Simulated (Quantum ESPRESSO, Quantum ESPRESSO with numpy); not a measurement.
# Carriers in ZnO (zincite), part 2 of 2

Wanted: the gap, valleys, effective masses and constant-relaxation-time transport of ZnO (zincite).

Quantum ESPRESSO 7.5; DFT PBEsol, scalar-relativistic, plane waves, GBRV ultrasoft pseudopotentials.

So far. Step 6 (Bands along a path): The path shows a direct gap of 0.72 eV (valence top at Γ, conduction bottom at Γ). Step 7 (Effective masses): The refined gap is 0.722 eV, within a few meV of the value on the ground-state mesh.

## Step 8: Transport from the interpolated bands (continued)

Rigid bands, constant relaxation time; rows that the mesh does not resolve are left out; y agrees with x. Transport, by row:

```csv
T (K),"doping (cm^-3, + holes)",mu - E_VBM (eV),S x (uV/K),S z (uV/K),sigma/tau x (1/(Ω m s)),sigma/tau z (1/(Ω m s)),kappa_e/tau x (W/(m K s)),kappa_e/tau z (W/(m K s)),S² sigma/tau x (W/(m K² s)),S² sigma/tau z (W/(m K² s)),"R_H, B along z (cm³/C)",Lorenz number (1e-8 V²/K²),conductivity mass (m_e),minority/majority carriers,mean S with tau ~ 1/DOS (uV/K)
300,-1.00e21,1.907,-12,-9.1,5.90e19,6.22e19,4.37e14,4.54e14,8.44e9,5.20e9,-0.00627,2.45,0.469,1.20e-33,-0.9
300,-3.00e20,1.401,-15.3,-17,2.45e19,2.74e19,1.81e14,1.95e14,5.76e9,7.94e9,-0.021,2.43,0.332,1.20e-24,-5.4
300,-1.00e20,1.112,-27.2,-27.6,1.08e19,1.12e19,7.77e13,8.26e13,8.04e9,8.57e9,-0.0624,2.41,0.257,2.70e-19,-11.9
300,1.00e17,0.1852,829.9,841,1.62e15,1.02e15,8.88e9,6.26e9,1.12e9,7.23e8,109,1.88,1.98,1.50e-8,780
300,1.00e18,0.1256,631.5,642.7,1.62e16,1.02e16,8.88e10,6.26e10,6.47e9,4.22e9,10.9,1.88,1.98,1.50e-10,581.7
300,3.00e18,0.0971,537,548.1,4.87e16,3.06e16,2.67e11,1.88e11,1.40e10,9.21e9,3.63,1.88,1.98,1.60e-11,487.2
300,1.00e19,0.0654,433.6,444.8,1.62e17,1.02e17,8.91e11,6.28e11,3.05e10,2.02e10,1.08,1.88,1.98,1.40e-12,384
300,3.00e19,0.0357,340.1,351.5,4.85e17,3.07e17,2.69e12,1.90e12,5.62e10,3.79e10,0.357,1.9,1.98,1.50e-13,291
300,1.00e20,-2.00e-4,240.5,252.3,1.60e18,1.03e18,9.15e12,6.49e12,9.28e10,6.54e10,0.103,1.95,2,1.10e-14,192.7
300,3.00e20,-0.0413,157.5,170.3,4.68e18,3.09e18,2.86e13,2.06e13,1.16e11,8.96e10,0.0312,2.08,2.04,7.60e-16,111.6
300,1.00e21,-0.1095,91.4,105.1,1.42e19,1.03e19,9.77e13,7.53e13,1.18e11,1.14e11,0.00799,2.34,2.19,1.60e-17,50.5
600,-3.00e20,1.396,-32.7,-33.6,2.45e19,2.70e19,3.54e14,3.87e14,2.61e10,3.05e10,-0.0209,2.4,0.334,2.50e-12,-9.3
600,-1.00e20,1.103,-54.8,-58.6,1.06e19,1.11e19,1.48e14,1.56e14,3.19e10,3.82e10,-0.0631,2.33,0.261,2.20e-9,-18.7
600,-3.00e19,0.9062,-99.6,-104.1,3.97e18,3.92e18,5.09e13,5.15e13,3.94e10,4.25e10,-0.211,2.15,0.214,3.30e-7,-46.4
600,-3.00e18,0.7099,-255.4,-258.9,4.66e17,4.45e17,5.24e12,5.18e12,3.04e10,2.99e10,-2.12,1.9,0.184,1.40e-4,-199.9
600,-1.00e18,0.6462,-345.4,-349,1.58e17,1.51e17,1.78e12,1.74e12,1.88e10,1.83e10,-6.36,1.89,0.182,0.0015,-288.1
600,-1.00e17,0.5306,-512.7,-520.4,1.83e16,1.74e16,5.24e11,4.37e11,4.81e9,4.71e9,-54.6,4.59,-,0.12,-472.2
600,1.00e17,0.4219,-11,-115,3.90e15,3.33e15,1.57e12,1.31e12,473000,44000000,-133,66.6,-,0.12,-641.6
600,1.00e18,0.3095,705.5,717.5,1.50e16,1.08e16,5.75e11,5.33e11,7.45e9,5.57e9,7.73,6.88,2.08,0.0016,-279.6
600,3.00e18,0.2527,635.5,655.8,4.42e16,3.18e16,6.56e11,5.56e11,1.78e10,1.37e10,3.01,2.59,2.11,1.80e-4,344.7
600,1.00e19,0.1902,534.8,556.1,1.47e17,1.06e17,1.77e12,1.45e12,4.20e10,3.27e10,0.917,2.09,2.12,1.60e-5,452.5
600,3.00e19,0.1326,441,462.3,4.40e17,3.17e17,5.22e12,4.25e12,8.55e10,6.78e10,0.305,2.04,2.12,1.70e-6,379.9
600,1.00e20,0.0674,339.3,360.6,1.46e18,1.06e18,1.74e13,1.42e13,1.68e11,1.38e11,0.0904,2.05,2.13,1.50e-7,281.1
600,3.00e20,0.0026,250.3,271.5,4.30e18,3.19e18,5.24e13,4.29e13,2.70e11,2.35e11,0.0292,2.09,2.15,1.40e-8,193.9
600,1.00e21,-0.0852,164.1,183.9,1.37e19,1.09e19,1.74e14,1.45e14,3.70e11,3.68e11,0.00831,2.15,2.21,7.70e-10,114.8
900,-3.00e20,1.386,-49.2,-50.1,2.42e19,2.66e19,5.16e14,5.57e14,5.86e10,6.69e10,-0.0211,2.35,0.338,4.60e-8,-12.9
900,-1.00e20,1.088,-81.3,-86.1,1.04e19,1.09e19,2.08e14,2.19e14,6.85e10,8.07e10,-0.0637,2.23,0.267,6.40e-6,-30.3
900,-3.00e19,0.8805,-140.9,-146.7,3.75e18,3.76e18,6.89e13,7.10e13,7.44e10,8.08e10,-0.214,2.06,0.225,3.10e-4,-78.4
900,-1.00e19,0.7529,-215.6,-221.2,1.37e18,1.34e18,2.45e13,2.49e13,6.35e10,6.57e10,-0.64,2.01,0.208,0.0048,-153
900,-3.00e18,0.6473,-300.1,-306.6,4.52e17,4.40e17,1.12e13,1.07e13,4.07e10,4.14e10,-2,2.73,-,0.059,-245.2
900,-1.00e18,0.5812,-337.7,-348.8,2.11e17,2.04e17,1.17e13,1.04e13,2.41e10,2.49e10,-4.2,5.99,-,0.31,-312.6
900,-1.00e17,0.5394,-320.1,-340.2,1.33e17,1.27e17,1.55e13,1.34e13,1.36e10,1.47e10,-6.32,12.6,-,0.88,-357.7
900,1.00e17,0.5296,-305.8,-329.3,1.20e17,1.15e17,1.67e13,1.44e13,1.12e10,1.24e10,-6.81,15,-,0.88,-367.9
900,1.00e18,0.4888,-179.2,-221.5,8.47e16,7.88e16,2.25e13,1.97e13,2.72e9,3.87e9,-7.97,28.9,-,0.31,-411.5
900,3.00e18,0.4273,201.9,150.8,7.39e16,6.40e16,2.56e13,2.38e13,3.01e9,1.46e9,-4.02,39.4,-,0.064,-466.7
900,1.00e19,0.3383,518.9,521.6,1.49e17,1.20e17,1.47e13,1.43e13,4.00e10,3.27e10,0.363,11.7,2.04,0.0065,-431.1
900,3.00e19,0.253,494.2,512.5,4.18e17,3.34e17,1.17e13,1.04e13,1.02e11,8.77e10,0.269,3.21,2.17,7.30e-4,-17.9
900,1.00e20,0.1575,400.1,420.1,1.38e18,1.10e18,2.57e13,2.14e13,2.21e11,1.95e11,0.086,2.1,2.19,6.40e-5,277
900,3.00e20,0.0664,309.2,328.7,4.10e18,3.33e18,7.37e13,6.07e13,3.92e11,3.60e11,0.0285,2.01,2.2,6.60e-6,244.5
900,1.00e21,-0.0468,214.9,232,1.34e19,1.13e19,2.43e14,2.02e14,6.17e11,6.07e11,0.00839,2.01,2.23,4.60e-7,161.8
```

Mean of the diagonal. Seebeck coefficient against p-type doping:

```
p-type doping (cm^-3)  300 K (μV/K)  600 K (μV/K)  900 K (μV/K)
               1.0e17           834         -45.7          -314
               1.0e18           635           710          -193
               3.0e18           541           642           185
               1.0e19           437           542           520
               3.0e19           344           448           500
               1.0e20           244           346           407
               3.0e20           162           257           316
               1.0e21            96           171           221
```

Table of density of states by energy, zero at the valence-band maximum; read off at these points:

| energy (eV) | density of states (states/eV/cell) |
| --- | --- |
| -1.5 | 3.61 |
| -1.4 | 4.36 |
| -1.3 | 6.57 |
| -1.2 | 5.25 |
| -1.1 | 5.02 |
| -1.0 | 4.58 |
| -0.9 | 4.11 |
| -0.8 | 3.49 |
| -0.7 | 2.9 |
| -0.6 | 2.28 |
| -0.5 | 2.02 |
| -0.4 | 1.72 |
| -0.3 | 1.36 |
| -0.2 | 1.04 |
| -0.1 | 0.605 |
| 0.0 | 0.054 |
| 0.1 | 0 |
| 0.2 | 0 |
| 0.3 | 0 |
| 0.4 | 0 |
| 0.5 | 0 |
| 0.6 | 0 |
| 0.7 | 0 |
| 0.8 | 0.002 |
| 0.9 | 0.009 |
| 1.0 | 0.01 |
| 1.1 | 0.02 |
| 1.2 | 0.0380 |
| 1.3 | 0.036 |
| 1.4 | 0.0530 |
| 1.5 | 0.056 |
| 1.6 | 0.046 |
| 1.7 | 0.0730 |
| 1.8 | 0.072 |
| 1.9 | 0.0690 |
| 2.0 | 0.092 |
| 2.1 | 0.118 |
| 2.2 | 0.116 |

The hot, lightly doped rows show conduction by both carriers. Its onset is set by the gap, which a semilocal level does not get right.

Settings: bands on 18×18×8 points, 1205 star functions (5 a point), sums on 99×99×55; no shift of the gap.

The thermal density-of-states mass of electrons, 0.15 mₑ, differs from 0.14 mₑ from the curvature and the valley count: higher valleys or non-parabolic bands add states within kT.

## Step 9: Outcome

```yaml
gap: 0.722 eV, direct
valence_band_maximum: Γ
conduction_band_minimum: Γ
electron_masses_m: 0.134, 0.134, 0.137
hole_masses_along_100_from_the_top_branch_down_m: 2.57, 0.148, 2.35
hole_masses_along_001_from_the_top_branch_down_m: 2.85, 2.85, 0.149
seebeck_coefficient_at_300_k_p_type_1e19_cm_minus3_x_y_z: 434, 434, 445 µV/K
```

In words: ZnO (zincite) has a direct gap of 0.72 eV at this level, from Γ to Γ, with conductivity masses of 0.14 mₑ (from the curvature) for electrons and 2.0 mₑ (thermal average) for holes. The conduction valley is nearly isotropic. The valence top is 2-fold degenerate, so holes have several branches whose masses depend on direction. At 1e20 cm⁻³ and 300 K the power factor over τ is larger for holes, by a factor of 10; equal relaxation times are assumed, which favours heavy bands. At low doping and high temperature, carriers excited across this gap cut the Seebeck coefficient and raise the Lorenz number. In a two-band k·p picture mₑ/m* = 1 + E_P/E_g, which gives a Kane energy of 5 eV: the mass scales with the gap, so a level that opens the gap makes the electrons heavier. Between 1e17 and 1e18 cm⁻³ the Seebeck coefficient of holes falls by 198 µV/K, the (k/e) ln 10 = 198 µV/K a decade of a non-degenerate gas. The Lorenz number goes from 1.88 there (1.86 for one parabolic band at constant τ) to 2.34 at 1e21 cm⁻³, near the degenerate limit of 2.44, in 1e-8 V²/K². Semilocal functionals usually give gaps that are too small, and light masses that are too light along with them.

Calculation against experiment:

| quantity | measured | PBEsol GBRV ultrasoft, Quantum ESPRESSO |
| --- | --- | --- |
| lattice constant a (Å) | 3.24945 | 3.231 (-0.6 %) |
| lattice constant c (Å) | 5.20574 | 5.216 (+0.2 %) |
| band gap (direct gap) (eV) | 3.4 | 0.72 (-2.68 eV) |

Measured values from arxiv:0808.0492 (2008) and arxiv:0805.4641 (2008).

Verdict: The lattice constant a is off by -0.6 %: good agreement. The lattice constant c is off by +0.2 %: good agreement. The band gap is off by -2.68 eV: a clear miss. Local and semilocal functionals usually give gaps below the measured ones. Zero-point and thermal motion shift the measured gap. The grades are ours: good and fair within 0.7 and 1.5 % for the lattice constant a and 0.8 and 2 % for the lattice constant c. For lattice constants the calculation has a static lattice, without zero-point motion or thermal expansion (measured at up to 298 K).

Wall times in the study that this comes from, which may hold more runs than are used here (Quantum ESPRESSO's pw.x, PBEsol, ZnO, 4 atoms, cutoff 45 Ry), all on 4 MPI ranks of Arm Neoverse V2, shared host:

| run | k-mesh | dense mesh | runs | wall time |
| --- | --- | --- | --- | --- |
| SCF | 6×6×4 | – | 1 | 5.5 s |
| cell relaxation | 9×9×6 | – | 1 | 94 s |
| SCF | 9×9×6 | – | 1 | 13 s |
| states at fixed density | 18×18×8 | 18×18×8 | 1 | 17 s |
| bands at fixed density | – | – | 2 | 7.7 to 13 s each |

Each time is that of one step. Some steps read the files of earlier runs, which need not all be listed here.

[Launcher and loader lines and one remark on files are left out of these logs.]

[Logs are printed without paths, hosts, clocks, repeated set-up lines and the standing remarks that a program may print on its own settings, such as how far it seeks lower states.]

[Hosts, paths, dates, database ids (printed as entryN), source tags and the programs' standing remarks are cut or masked in the printed files.]
